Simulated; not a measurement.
# Quasiparticle gap of InSe (GaSe-type monolayer)

How far does one-shot GW move the HSE06 gap of InSe (GaSe-type monolayer)?

Method: HSE06, then G0W0 on it, plane waves, PAW.

**Experimental background.**

- Gap 2.84 ± 0.05 eV: optical, A exciton (c-v at Gamma) from PL; photoluminescence; 300 K; monolayer (exfoliated monolayer) (“Indirect to direct gap crossover in two-dimensional InSe revealed by ARPES”, 2019, arxiv:1901.06943).

Report form: the programs' logs are mostly left out.

In doubt: masses and optical values from hybrid runs of this build are listed as unsure (step 3), which bears on the screening that GW takes from such a start.

### Step 1. The starting structure

The cell holds 4 atoms: 2 In and 2 Se. Cell: a = 4.085 Å, b = 4.085 Å, c = 33.900 Å, α = 90.0°, β = 90.0°, γ = 120.0°. Vacuum lies along c.

The structure was relaxed with PBE. The runs that relaxed it are not among those shown. The Coulomb interaction is cut off across the vacuum.

### Step 2. The starting point: HSE06

HSE06 mixes in a quarter of exact exchange at short range. Exchange couples all pairs of k points, which makes a full band path dear, so levels are read on the mesh and at chosen points.

This step: DFT, HSE06, plane waves, PAW; PAW set soft_1.

File input.yaml:

```yaml
crystal:
  lattice:
    - [4.0850824946, 0.0, 0.0]
    - [-2.0425412473, 3.5377852169, 0.0]
    - [0.0, 0.0, 33.9]
  atoms:
    - { symbol: In, position: [0.3333333333, 0.6666666667, 0.5416640231] }
    - { symbol: In, position: [0.3333333333, 0.6666666667, 0.4583359769] }
    - { symbol: Se, position: [0.6666666667, 0.3333333333, 0.5792476099] }
    - { symbol: Se, position: [0.6666666667, 0.3333333333, 0.4207523901] }
  periodic: [true, true, false]
kpoints:
  mp_grid: { grid: [6, 6, 1] }
  band_path:
    path:
      - [0.0, 0.0, 0.0]
      - [0.5, 0.0, 0.0]
      - [0.3333333333, 0.3333333333, 0.0]
      - [0.15, 0.0, 0.0]
    npoints: 1
hamiltonian:
  xc: hse06
  pseudopotentials: { kind: paw, paw: { folder: soft_1 } }
scf:
  occupations: { method: fixed }
  n_extra_bands: 5
  convergence: { dr2_threshold: 1.0e-10 }
output:
  eigenvalues: true
```

On the command line:

```console
dft run input.yaml --threads 2 --pin off --max-ram 73728MiB --backend cuda --events-out ev --progress --plain --runs-dir out --devices 1 --max-vram 13GiB
```

Run time: 26 s. Hardware: 1 × NVIDIA H100 80GB HBM3 (shared by 6 runs) with 2 threads of AMD EPYC 7R13 (Zen 3), shared host; peak memory 1.7 GiB.

Numbers from this step:

- gap: 2.145 eV
- valence top at: k = (0.150, 0.000, 0.000)
- conduction bottom at: Γ
- least direct gap: 2.198 eV
- cell height: 33.9 Å
- thickness between outer atoms: 5.373 Å
- ionisation potential (top face): 6.473 eV
- electron affinity (top face): 4.328 eV
- exact-exchange fraction: 0.25

The gap is indirect, with the least direct gap 0.05 eV higher.

### Step 3. G0W0 on the 6×6×1 mesh

G0W0 replaces the xc potential by the self-energy, built once from these orbitals. Only a window of levels is corrected, while the sums run over the empty bands that the input names. This step takes PAW set soft_1 files.

This step: G0W0 on HSE06, plane waves, PAW; PAW set soft_1.

input.yaml, the sections that differ from step 2:

```yaml
kpoints:
  mp_grid: { grid: [6, 6, 1] }
scf:
  occupations: { method: fixed }
gw:
  n_empty_bands: 596
  ecut_chi: 66.0
  qp_bands: [v2, c2]
  qp_kpoints: band_edges
  screening: { model: contour_deformation }
# crystal, hamiltonian: as in step 2
# output: removed
```

It took 1.9 min on 1 × NVIDIA H100 80GB HBM3 (shared by 6 runs) with 2 threads; peak memory 3 GiB.

Numbers from this step:

* bands summed: 625
* plane waves in the screening matrix: 615
* q-points in the mesh: 36
* G0W0 gap on the mesh: 3.055 eV
* k of the valence top: 0, 0.1667, 0
* k of the conduction bottom: 0, 0, 0
* starting gap on the mesh: 2.151 eV
* Z at the valence top: 0.7793
* Z at the conduction bottom: 0.8049
* least direct G0W0 gap on the computed points: 3.110 eV

The gap on the mesh goes from 2.15 eV to 3.05 eV, a correction of +0.90 eV. Between the two edge states, bare exchange in place of the xc potential would open the gap by 4.79 eV, and correlation takes back 3.89 eV.

Limits: finite bands, cutoff and mesh; coarse mesh for a sheet; no spin-orbit coupling. v1 is the top filled band, c1 the lowest empty one. Levels before and after the correction, in eV, zero at the valence-band top of each column:

```
       conduction bottom  valence top
HSE06               2.15         0.00
 G0W0               3.05         0.00
```

```
                level  occupation  energy (eV)
HSE06            Γ v2           2       -0.602
HSE06            Γ v1           2       -0.047
HSE06            Γ c1           0        2.151
HSE06            Γ c2           0        3.411
HSE06  (0 0.167 0) v2           2       -0.883
HSE06  (0 0.167 0) v1           2        0.000
HSE06  (0 0.167 0) c1           0        3.107
HSE06  (0 0.167 0) c2           0        4.114
 G0W0            Γ v2           2       -0.462
 G0W0            Γ v1           2       -0.055
 G0W0            Γ c1           0        3.055
 G0W0            Γ c2           0        4.281
 G0W0  (0 0.167 0) v2           2       -0.760
 G0W0  (0 0.167 0) v1           2        0.000
 G0W0  (0 0.167 0) c1           0        4.086
 G0W0  (0 0.167 0) c2           0        4.942
```

The parts of the quasiparticle energy at the two band edges (eV; QP = start + Σx + Σc − Vxc):

```
 run               edge  start      Σx     Σc     Vxc     Z     QP
G0W0        valence top  -6.48  -15.55   1.15  -14.00  0.78  -6.88
G0W0  conduction bottom  -4.33   -9.55  -2.74  -12.80  0.80  -3.83
```

For a hybrid start, Vxc holds its share of exact exchange.

The mesh misses an edge: the HSE06 gap is 2.15 eV on it and 2.15 eV over the chosen points and its own mesh together. Taking the shift of +0.90 eV as rigid gives 3.05 eV for the zone.

### Step 4. Summary of results

```yaml
hse06_gap: 2.15 eV, indirect
g0w0_gap_on_the_mesh: 3.05 eV, from k = (0.000, 0.167, 0.000) to k = Γ
g0w0_gap_over_the_zone_rigid_shift: 3.05 eV
gw_settings: 6×6×1 mesh, 596 empty bands, screening to 66 eV, PAW set soft_1 files
known_limits: not at the basis limit; coarse mesh for a sheet; no spin-orbit coupling
```

**Reading.** The correction moves the gap on the mesh from 2.15 eV to 3.05 eV (+0.90 eV): the valence edge shifts by −0.40 eV and the conduction edge by +0.50 eV on the run's own scale; in a sheet such absolute shifts are far from their band limit. Z is 0.78 and 0.80 at the edges, as usual for well-defined quasiparticles. The GW step took 1.9 min, about 4.3 times the 26 s of the HSE06 step. Bands and cutoff are finite, so the gap is not at the basis limit. The miss can reach some tenths of an eV and take either sign; the mesh is an error of its own. Against experiment, by G0W0@HSE06: the direct gap of 3.11 eV lies +0.27 eV from the measured 2.84 ± 0.05 eV (exciton, 300 K, 2019). An exciton line or allowed optical edge lies below the quasiparticle gap by the binding energy; a forbidden edge can push the onset above it. The computed sheet is free-standing; a substrate or cover screens it further and lowers both gap and binding, while the exciton line moves little. The calculation has static nuclei and no excitons; a measured gap holds zero-point and thermal motion, which mostly lowers it. The mesh in the plane is coarse for a sheet; gap and any exciton binding can still move on denser ones. The many-body steps are scalar-relativistic: spin-orbit coupling is not in them.

[Paths, hosts, dates, memory and timing lines, banners, echoed tables and standing remarks are left out of the program output.]

[Logs are printed without paths, hosts, clocks, repeated set-up lines and the standing remarks that a program may print on its own settings, such as how far it seeks lower states.]

[Runs of the session that timed out or met a known fault of the program may be left out.]

[Cells called generated may have been cut or substituted from an entry of the Crystallography Open Database or the Materials Project.]

[Hosts, paths, dates, database ids (printed as entryN), source tags and the programs' standing remarks are cut or masked in the printed files.]
